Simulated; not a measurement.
**Optical spectrum of BeI2 (model structure), level by level**

Aim: to see which settings the spectrum of BeI2 (model structure) depends on, and what each costs. The structure is a model built here, which may or may not match a known phase.

Method: DFT, PBE, plane-wave PAW, default files, scalar-relativistic, independent-particle optical response without local fields.

### Step 1. Starting point

The cell holds 3 atoms: 2 I and 1 Be. Cell: a = 3.740 Å, b = 3.740 Å, c = 30.015 Å, α = 90.0°, β = 90.0°, γ = 120.0°. All Mg replaced by Be in a single layer of MgI2. Vacuum lies along c. The height across the vacuum is the one that the program set for its solve, not the one typed.

### Step 2. Relaxation

Spectra hang on bond lengths, so the cell is first brought to its minimum.

This step: DFT, PBE, plane-wave PAW, default files, scalar-relativistic, relaxation.

Input file input.yaml:

```yaml
crystal:
  lattice:
    - [3.73983294, 0.0, 0.0]
    - [-1.86991647, 3.23879033, 0.0]
    - [0.0, 0.0, 19.44]
  atoms:
    - { symbol: I, position: [0.0, 0.0, 0.57992526] }
    - { symbol: I, position: [0.66666667, 0.33333333, 0.42007474] }
    - { symbol: Be, position: [0.33333333, 0.66666667, 0.5] }
  periodic: [true, true, false]
kpoints:
  mp_grid: { grid: [8, 8, 1] }
scf:
  occupations: { method: fermi_dirac, width: 0.05 }
hamiltonian:
  xc: pbe
  pseudopotentials: { kind: paw }
output:
  forces: true
  stress: true
relax:
  f_tol: 0.02
  max_steps: 50
  cell: {}
```

Command:

```
> dft run input.yaml --threads 4 --pin off --max-ram 8192MiB --backend cpu --events-out ev --progress --plain --runs-dir out
```

Numbers of over 12 decimals in the logs are rounded to 6 here.

The program printed:

```text
[...]
F+E_penalty+E_count = -15119.45807154 eV   max|allowed force component| = 1.316e-3 eV/Å   (the final SCF, on the basis selected at the relaxed cell)
  cell:  # Å, volume = 384.9271 Å³
    - [3.848175, 0.0, 0]
    - [-1.924088, 3.332617, 0]
    - [0, 0, 30.0149882176]
  atoms:
    - { symbol: I, position: [0, 0, 0.374257] }
    - { symbol: I, position: [0.666667, 0.333333, 0.273420] }
    - { symbol: Be, position: [0.333333, 0.666667, 0.323838] }
[key lines of the parts left out:]
SCF converged after 8 iterations
Free energy (F): -15119.458072 eV
Fermi energy:    -4.552284 eV
P = ½ c Tr σ = 0.0213 N/m
```

The job ended after 10 s (4 threads of Arm Neoverse V2, shared host; peak memory 0.64 GiB).

With the open boundary the program solves in a cell lengthened to 30.0 Å along the normal; volumes below are of that cell.

Relaxation path:

| step | energy less that of the first step (eV) | largest force component (eV/Å) | volume (Å³) |
| --- | --- | --- | --- |
| 1 | 0.0000 | 0.1822 | 363.56 |
| 2 | 0.1543 | 1.4041 | 386.51 |
| 3 | -0.0367 | 0.1383 | 374.35 |
| 4 | -0.0480 | 0.0390 | 380.99 |
| 5 | -0.0497 | 0.0013 | 384.93 |
| 6* | -0.0502 | 0.0013 | 384.93 |

Relaxation steps marked * repeat the geometry before them on a plane-wave basis chosen anew for their cell, so energy and pressure can jump there. Relaxation step 2 was tried and not accepted.

Forces are held to the 12 operations that the run works with; a distortion that breaks them can't arise in this run.

| cell as run | before | after | change |
| --- | --- | --- | --- |
| a (Å) | 3.740 | 3.848 | +2.9 % |
| b (Å) | 3.740 | 3.848 | +2.9 % |

The atoms that moved most (Å, along periodic axes as changes of fractional coordinates times the final cell, across vacuum about the mean position):

| atom | dx | dy | dz | length |
| --- | --- | --- | --- | --- |
| I1 | 0.000 | 0.000 | -0.040 | 0.040 |
| I2 | 0.000 | 0.000 | 0.040 | 0.040 |

The relaxed structure:

```xyz
3
Lattice="3.8482 0.0000 0.0000 -1.9241 3.3326 0.0000 0.0000 0.0000 30.0150" Properties=species:S:1:pos:R:3
I     0.0000    0.0000   11.2333
I     1.9241    1.1109    8.2067
Be    0.0000    2.2217    9.7200
```

The relaxation ends with a largest force component of 0.0013 eV/Å.

### Step 3. Spectrum

With the density converged, the vertical transitions are summed over the zone.

This step: DFT, PBE, plane-wave PAW, default files, scalar-relativistic, independent-particle optical response without local fields.

Input file input.yaml:

```yaml
crystal:
  lattice:
    - [3.8481750581, 0.0, 0.0]
    - [-1.924087529, 3.3326173585, 0.0]
    - [0.0, 0.0, 18.03]
  atoms:
    - { symbol: I, position: [0.0, 0.0, 0.5839331764] }
    - { symbol: I, position: [0.6666666667, 0.3333333333, 0.4160668236] }
    - { symbol: Be, position: [0.3333333333, 0.6666666667, 0.5] }
kpoints:
  mp_grid: { grid: [8, 8, 1] }
scf:
  occupations: { method: fixed }
hamiltonian:
  xc: pbe
  pseudopotentials: { kind: paw }
output:
  optics:
    e_range: [0, 20]
    de: 0.05
    sigma: 0.1
    nscf_kmesh: { grid: [15, 15, 1] }
    bands: { spectra_wanted_up_to: 20 }
```

The program printed:

```text
[...]
Crystal: 3 atoms, lattice volume = 231.226 Å³
Basis set: ecut = 420 eV, 4501 PW (Γ)
Bands: 22, of which v1, the nominal top of the filled ones, is band 18 counted from 1 (17 counted from 0)
[...]
k-points: 10 of 64
[...]
SCF 1 converged in 9 iterations: F = -15119.458165 eV  dr2 = 5.43e-13
[...]
SCF converged after 9 iterations
Free energy (F): -15119.458165 eV
[...]
Fermi energy:    -1.369147 eV
[...]
(head of the table of spectra)
# eps_inf(xx yy zz) = 3.108908 3.108908 2.629251
# eps_inf_bands = all
# eps_inf_summed_bands(xx yy zz) = 3.094268 3.094268 2.614379
# eps_inf_completed(xx yy zz) = 3.108908 3.108908 2.629251
# k_sum = mesh_cells
# eps2_relative_error = 0.0005
# eps_inf_relative_error = 0.0039
# f_sum_n_eff(xx yy zz) = 25.991918 25.991918 25.877571 of n_electrons = 36.000000
# f_sum_n_eff_momentum_only(xx yy zz) = 15.307322 15.307322 15.200317
# n_bands = 91
# n_bands_set_by = photon_energy
# valid_up_to_ev = 25.896260
# evaluated_top_ev = 73.250000
# all_electron_strengths = true
# band_completion = completed
# lanczos_steps = 5
# wanted_up_to_ev = 20.000000
# change_inside_cells = 0.0004 (estimated)
```

Run time: 33 s. Hardware: 4 threads; peak memory 1.4 GiB.

Read-outs, printed or worked out from the files:

* static polarisability along x: 3.026 Å
* onset (0.5 % absorbance, or the direct gap if higher): 3.151 eV
* strongest absorbance peak: 5.235 eV
* peak absorbance: 25.80 %
* least direct gap on the mesh: 2.997 eV
* bands summed: 91
* spectra valid up to: 25.90 eV
* program's estimate of the k-sum error in Im epsilon: 0.05 %
* electrons in the f-sum: 25.99

The absorbance of the free sheet, E ∥ x or y has structure finer than the step of the table below, so its rows give means over 1 eV, whole bins alone (the curve runs from 0 to 20 eV). Peaks (eV: height): 4.8: 24.6, 5.2: 25.7, 6.5: 21.0, 9.0: 13.2, 10.5: 9.41.

The absorbance of the free sheet, E ∥ x or y by photon energy; means over each step:

photon energy (eV), absorbance of the free sheet, E ∥ x or y (%) and a bar:
```
        2        0.0 
        3        0.4 #
        4        4.5 ######
        5       21.5 ##############################
        6       18.0 #########################
        7       13.5 ###################
        8        8.6 ############
        9        9.9 ##############
       10        7.0 ##########
       11        7.4 ##########
       12        5.4 ########
       13        4.1 ######
       14        3.4 #####
       15        3.0 ####
       16        2.5 ####
       17        2.4 ###
       18        2.0 ###
       19        1.5 ##
```

### Step 4. Spin-orbit coupling

Does spin-orbit coupling matter here? It needs spinor wave functions, so it costs several times more.

This step: DFT, PBE, plane-wave PAW, default files, with spin-orbit coupling, independent-particle optical response without local fields.

input.yaml: that of step 3 with these lines changed.

```diff
@@ -15,3 +15,6 @@
   xc: pbe
-  pseudopotentials: { kind: paw }
+  pseudopotentials: { kind: paw_fr }
+magnetization:
+  noncollinear: true
+  spin_orbit: true
 output:
```

The program printed:

```text
[...]
Crystal: 3 atoms, lattice volume = 231.226 Å³
Basis set: ecut = 420 eV, 4501 PW (Γ)
Bands: 44, of which v1, the nominal top of the filled ones, is band 36 counted from 1 (35 counted from 0)
[...]
k-points: 10 of 64
[...]
SCF 1 converged in 10 iterations: F = -15125.536312 eV  dr2 = 3.50e-13
[...]
SCF converged after 10 iterations
Magnetization: |M| = 0.0000 μB,  M = (+0.0000, +0.0000, +0.0000) μB
[...]
Free energy (F): -15125.536312 eV
[...]
Fermi energy:    -1.209470 eV
[...]
(head of the table of spectra)
# eps_inf(xx yy zz) = 3.126862 3.126862 2.633647
# eps_inf_bands = all
# eps_inf_summed_bands(xx yy zz) = 3.112130 3.112130 2.618682
# eps_inf_completed(xx yy zz) = 3.126862 3.126862 2.633647
# k_sum = mesh_cells
# eps2_relative_error = 0.0011
# eps_inf_relative_error = 0.0039
# f_sum_n_eff(xx yy zz) = 25.961170 25.961170 25.845036 of n_electrons = 36.000000
# f_sum_n_eff_momentum_only(xx yy zz) = 15.291212 15.291212 15.184652
# n_bands = 182
# n_bands_set_by = photon_energy
# valid_up_to_ev = 25.640445
# evaluated_top_ev = 74.250000
# all_electron_strengths = true
# band_completion = completed
# lanczos_steps = 5
# wanted_up_to_ev = 20.000000
# change_inside_cells = 0.0004 (estimated)
```

Wall time 6.6 min (4 threads); peak memory 2.5 GiB.

Read-outs, printed or worked out from the files:

* static polarisability along x: 3.052 Å
* onset (0.5 % absorbance, or the direct gap if higher): 3.064 eV
* strongest absorbance peak: 5.065 eV
* peak absorbance: 24.18 %
* least direct gap on the mesh: 2.825 eV
* bands summed: 182
* spectra valid up to: 25.64 eV
* program's estimate of the k-sum error in Im epsilon: 0.11 %
* electrons in the f-sum: 25.96

The absorbance of the free sheet has structure finer than the step of the table below, so its rows give means over 1 eV, whole bins alone (the curve runs from 0 to 20 eV). Peaks (eV: height): base run 4.8: 24.6, 5.2: 25.7, 6.5: 21.0, 9.0: 13.2, 10.5: 9.41; spin-orbit coupling 5.0: 24.1, 6.7: 18.1, 8.9: 11.3.

The runs together. Table of absorbance of the free sheet by photon energy; means over each step:

| photon energy (eV) | base run (%) | spin-orbit coupling (%) |
| --- | --- | --- |
| 2 | 0 | 0 |
| 3 | 0.384 | 0.411 |
| 4 | 4.50 | 6.48 |
| 5 | 21.5 | 20.1 |
| 6 | 18.0 | 17.4 |
| 7 | 13.5 | 13.8 |
| 8 | 8.62 | 9.02 |
| 9 | 9.93 | 9.41 |
| 10 | 7.03 | 7.49 |
| 11 | 7.42 | 7.14 |
| 12 | 5.44 | 5.49 |
| 13 | 4.08 | 4.21 |
| 14 | 3.44 | 3.50 |
| 15 | 3.02 | 3.06 |
| 16 | 2.53 | 2.58 |
| 17 | 2.44 | 2.48 |
| 18 | 1.97 | 2.00 |
| 19 | 1.51 | 1.57 |

The static polarisability goes from 3.03 to 3.05 Å, the least direct gap goes from 3.00 to 2.83 eV, the onset goes from 3.15 to 3.06 eV and the strongest peak goes from 5.23 to 5.06 eV, at 12 times the base run's time.

### Step 5. Outcome

* static polarisability along x: 3.03 Å
* onset (0.5 % absorbance, or the direct gap if higher): 3.15 eV
* strongest absorbance peak: 5.23 eV
* peak absorbance: 25.8 %

In words: The static polarisability changes by under 1 % in “spin-orbit coupling”. In the base run the highest peak of the absorbance is 25.8 % of normally incident light, at 5.23 eV (E ∥ x, up to 20 eV). Excitons and phonon-assisted transitions are missing, and so are local fields; PBE gaps are as a rule too small, which pulls the onset down and the polarisability up. In the base run ε includes the program's bounded estimate of what the bands above those summed add. Spin-orbit coupling is left out of the base run although heavy atoms are present. In the base run the cell is 18.0 Å high, and the in-plane polarisability is (ε − 1) times that height over 4π; a run in another cell uses its own height.

[Logs are printed without paths, hosts, clocks, repeated set-up lines and the standing remarks that a program may print on its own settings, such as how far it seeks lower states.]

[Hosts, paths, dates, database ids (printed as entryN), source tags and the programs' standing remarks are cut or masked in the printed files.]
